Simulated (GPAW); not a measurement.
## MoS2 sheet: optical absorption

Aim: how much light one layer of MoS2 absorbs, and at which energies. The cell given below was relaxed beforehand with the unnamed code.

Main program and level: GPAW 26.7.0; DFT, LDA, plane-wave PAW (GPAW data sets), scalar-relativistic, RPA, optical limit.

### 1. The starting structure

The cell holds 3 atoms: 1 Mo and 2 S. Its edges and angles: a = 3.120 Å, b = 3.120 Å, c = 19.081 Å, α = 90.0°, β = 90.0°, γ = 60.0°. It derives from MoS2. One layer cut from layered MoS2. Vacuum lies along c.

As a file:

```xyz
3
Lattice="3.1200 0.0000 0.0000 1.5600 2.7020 0.0000 0.0000 0.0000 19.0812" Properties=species:S:1:pos:R:3
Mo    3.1200    1.8013    9.5406
S     4.6799    2.7020    7.9878
S     4.6799    2.7020   11.0934
```

### 2. Bands for the response

At the fixed density, many empty bands are solved on the mesh of the response, since the spectrum sums over them.

This step: DFT, LDA, plane-wave PAW (GPAW data sets), scalar-relativistic, bands at fixed density (GPAW 26.7.0).

File nscf.py:

```python
from ase.dft.bandgap import bandgap
from gpaw import GPAW, FermiDirac

calc = GPAW('gs.gpw').fixed_density(kpts={'size': (24, 24, 1), 'gamma': True}, nbands=32, convergence={'bands': 26},
                                    occupations=FermiDirac(0.001), txt='nscf.txt')
print('gap (eV)', bandgap(calc, output=None)[0])
print('direct gap (eV)', bandgap(calc, direct=True, output=None)[0])
calc.write('full.gpw', mode='all')
```

Run with:

```console
$ OMP_NUM_THREADS=1 python nscf.py
```

Numbers of over 12 decimals in the logs are rounded to 6 here.

Output:

```text
Diagonalizing LCAO Hamiltonian
Converting LCAO to pw mode
convergence criteria:
- Maximum integral of absolute [eigenst]ate change: 4e-08 eV^2 / valence electron
maximum number of iterations: 150

SCF iterations
|iter     |      energy | eigst |  dens |
|iter:   1||             | +2.32 |       |
|iter:   2||             | +1.05 |       |
|iter:   3||             | +0.12 |       |
|iter:   4||             | -1.18 |       |
|iter:   5||             | -2.19 |       |
|iter:   6||             | -3.14 |       |
|iter:   7||             | -3.96 |       |
|iter:   8||             | -4.80 |       |
|iter:   9||             | -5.53 |       |
|iter:  10||             | -6.29 |       |
|iter:  11||             | -6.96 |       |
|iter:  12||             | -7.48c|       |
SCF steps: 12
  __  _  _
 | _ |_)|_||  |
 |__||  | ||/\| - 26.7.0

Versions:
  Python: 3.12.14
  ASE:    3.29.0
  Numpy:  2.5.5
  Scipy:  1.18.1
  Libxc:  7.0.0

Input parameters:
  mode=PW(ecut=450.000000),
  convergence={'bands': 26},
  gpts=array([16, 16, 96]),
  kpts=MonkhorstPack(size=(24, 24, 1), gamma=True),
  maxiter=150,
  nbands=32,
  occupations=Occupations(name='fermi-dirac', width=0.001, fixmagmom=False),
  parallel={},
  xc=XC(name='LDA')

--- standard output ---
gap (eV) 1.846300
direct gap (eV) 1.846300
```

Run time: 3.8 min. Hardware: 1 thread of Arm Neoverse V2, shared host; peak memory 0.57 GiB.

Read-outs, printed or worked out from the files:

| Item | Value |
| --- | --- |
| gap on the k-mesh | 1.846 eV |
| direct gap on the mesh | 1.846 eV |

### 3. Dielectric function, RPA

Local fields let the induced charge screen the field inside the cell, which as a rule lowers ε, most along directions where the density is uneven.

This step: DFT, LDA, plane-wave PAW (GPAW data sets), scalar-relativistic, RPA, optical limit (GPAW 26.7.0).

File df.py:

```python
from gpaw.response.df import DielectricFunction

df = DielectricFunction('full.gpw', frequencies={'type': 'nonlinear', 'domega0': 0.03, 'omega2': 8},
                        ecut=30,
                        eta=0.1,
                        nbands=26,
                        truncation='2D',
                        txt='df.txt')
for direction in ['x', 'z']:
    df.get_polarizability(xc='RPA', direction=direction, filename=f'df_{direction}.csv')
```

Run with:

```console
$ OMP_NUM_THREADS=1 python df.py
```

Output:

```text
Using integrator: PointIntegrator
NonLinearFrequencyDescriptor(from 0.000 to 73.623 eV, 511 points)
Nonperiodic BCs:  [False False  True]
Using integrator: PointIntegrator
NonLinearFrequencyDescriptor(from 0.000 to 73.623 eV, 511 points)
Nonperiodic BCs:  [False False  True]

Calculating chi0 body with:
    Ground state adapter containing:
    Number of spins: 1
    Number of kpoints: 576
    Number of irreducible kpoints: 157
    Number of completely occupied states: 13
    Number of partially occupied states: 13

    Linear response parametrization:
    q_c: [0.0, 0.0, 0.0]
    Number of frequency points: 511
    Planewave cutoff: 30.0
    Number of bands: 26
    Number of planewaves: 71
    Broadening (eta): 0.1

Integrating chi0 body.

Symmetries of q_c:
    Direct symmetries (Uq -> q): 2
    Indirect symmetries (TUq -> q): 2
In total 4 allowed symmetries.

157 groups of equivalent kpoints. 72.743056% reduction.

Integral kind: spectral function

Calculating chi0 optical extensions with:
    Ground state adapter containing:
    Number of spins: 1
    Number of kpoints: 576
    Number of irreducible kpoints: 157
    Number of completely occupied states: 13
    Number of partially occupied states: 13

    Linear response parametrization:
    Number of frequency points: 511
    Planewave cutoff: 30.0
    Number of bands: 26
    Number of planewaves: 71
    Broadening (eta): 0.1
Integrating chi0 head and wings.

Symmetries of q_c:
    Direct symmetries (Uq -> q): 2
    Indirect symmetries (TUq -> q): 2
In total 4 allowed symmetries.

157 groups of equivalent kpoints. 72.743056% reduction.

Integral kind: spectral function wings
```

Elapsed: 24 s, on 1 thread; peak memory 0.39 GiB.

This step gave:

| Item | Value |
| --- | --- |
| static polarisability along x | 6.042 Å |
| strongest absorbance peak | 2.911 eV |
| peak absorbance | 19.49 % |

The absorbance of the free sheet, E ∥ x has structure finer than the step of the table below, so its rows give means over 0.25 eV, whole bins alone (the curve runs from 0 to 5.92 eV). Peaks (eV: height): 2.898: 19.5, 4.380: 17.6.

Values under the direct gap are tails of Lorentzian lines. Absorbance of the free sheet, E ∥ x against photon energy; means over each step:

| photon energy (eV) | absorbance of the free sheet, E ∥ x (%) |
| --- | --- |
| 0.25 | 0.00443 |
| 0.50 | 0.0175 |
| 0.75 | 0.0423 |
| 1.00 | 0.0859 |
| 1.25 | 0.165 |
| 1.50 | 0.340 |
| 1.75 | 1.07 |
| 2.00 | 2.93 |
| 2.25 | 4.08 |
| 2.50 | 6.22 |
| 2.75 | 15.0 |
| 3.00 | 18.4 |
| 3.25 | 16.9 |
| 3.50 | 16.8 |
| 3.75 | 16.4 |
| 4.00 | 15.2 |
| 4.25 | 14.6 |
| 4.50 | 16.0 |
| 4.75 | 14.8 |
| 5.00 | 13.5 |
| 5.25 | 13.2 |
| 5.50 | 11.4 |
| 5.75 | 11.8 |

The Im polarisability per area has structure finer than the step of the table below, so its rows give means over 0.25 eV, whole bins alone (the curve runs from 0 to 5.92 eV). Peaks (eV: height): E ∥ x 2.898: 13.4, 4.380: 7.73; E ∥ z 4.607: 0.0247.

Values under the direct gap are tails of Lorentzian lines. Table of Im polarisability per area by photon energy; means over each step:

| photon energy (eV) | E ∥ x (Å) | E ∥ z (Å) |
| --- | --- | --- |
| 0.25 | 0.0255 | 7.3e-5 |
| 0.50 | 0.0535 | 1.5e-4 |
| 0.75 | 0.0875 | 2.3e-4 |
| 1.00 | 0.134 | 3.1e-4 |
| 1.25 | 0.206 | 4.0e-4 |
| 1.50 | 0.355 | 4.9e-4 |
| 1.75 | 0.960 | 6.1e-4 |
| 2.00 | 2.37 | 7.6e-4 |
| 2.25 | 2.98 | 9.6e-4 |
| 2.50 | 4.20 | 0.00133 |
| 2.75 | 10.3 | 0.00262 |
| 3.00 | 12.0 | 0.00651 |
| 3.25 | 9.93 | 0.00999 |
| 3.50 | 9.16 | 0.0125 |
| 3.75 | 8.28 | 0.0126 |
| 4.00 | 7.10 | 0.0121 |
| 4.25 | 6.38 | 0.0131 |
| 4.50 | 6.74 | 0.0204 |
| 4.75 | 5.80 | 0.0228 |
| 5.00 | 4.94 | 0.0222 |
| 5.25 | 4.60 | 0.0206 |
| 5.50 | 3.71 | 0.0196 |
| 5.75 | 3.65 | 0.0214 |

Re polarisability per area against photon energy:

| photon energy (eV) | E ∥ x (Å) | E ∥ z (Å) |
| --- | --- | --- |
| 0.00 | 6.04 | 0.365 |
| 0.25 | 6.07 | 0.366 |
| 0.50 | 6.17 | 0.366 |
| 0.75 | 6.34 | 0.366 |
| 1.00 | 6.61 | 0.367 |
| 1.25 | 7.02 | 0.368 |
| 1.50 | 7.66 | 0.369 |
| 1.75 | 8.79 | 0.370 |
| 2.00 | 8.88 | 0.372 |
| 2.25 | 9.46 | 0.374 |
| 2.50 | 11.2 | 0.377 |
| 2.75 | 12.2 | 0.381 |
| 3.00 | 4.41 | 0.384 |
| 3.25 | 2.26 | 0.385 |
| 3.50 | 1.95 | 0.384 |
| 3.75 | 0.273 | 0.384 |
| 4.00 | -0.932 | 0.387 |
| 4.25 | 1.35 | 0.392 |
| 4.50 | -1.26 | 0.398 |
| 4.75 | -0.944 | 0.391 |
| 5.00 | -1.46 | 0.394 |
| 5.25 | -1.73 | 0.395 |
| 5.50 | -1.45 | 0.401 |
| 5.75 | -0.712 | 0.409 |

### 4. What came out

| Quantity | Value |
| --- | --- |
| static polarisability along x | 6.04 Å |
| strongest absorbance peak | 2.91 eV |
| peak absorbance | 19.5 % |

At this level (LDA, RPA) the MoS2 sheet has a static in-plane polarisability of 6.04 Å and absorbs 4.3 % of green light at normal incidence. In the base run the highest peak of the absorbance is 19.5 % of normally incident light, at 2.91 eV (E ∥ x, up to 6 eV). On the mesh the gap is 1.85 eV and the least direct gap 1.85 eV. Excitons and phonon-assisted transitions are missing; LDA gaps are as a rule too small, which pulls the onset down and the polarisability up. The sum runs over mesh points, so small or evenly spaced maxima can still be ripples of the mesh. The curves end at 6 eV, about where the summed bands run out. GPAW gives the polarisability directly, with the Coulomb interaction cut off across the sheet. In this version of GPAW the matrix elements of the optical limit are incomplete, which can lower ε − 1 by up to a tenth where first-row anions or d states rule, and shift it by more in d metals. Besides steps told in other documents, this task had 1 run with a known fault of program or setting; those not told in a step above aren't shown.

[Machine, clock and banner lines and Python warnings are left out of the logs.]

[Logs are printed without paths, hosts, clocks, repeated set-up lines and the standing remarks that a program may print on its own settings, such as how far it seeks lower states.]

[Hosts, paths, dates, database ids (printed as entryN), source tags and the programs' standing remarks are cut or masked in the printed files.]
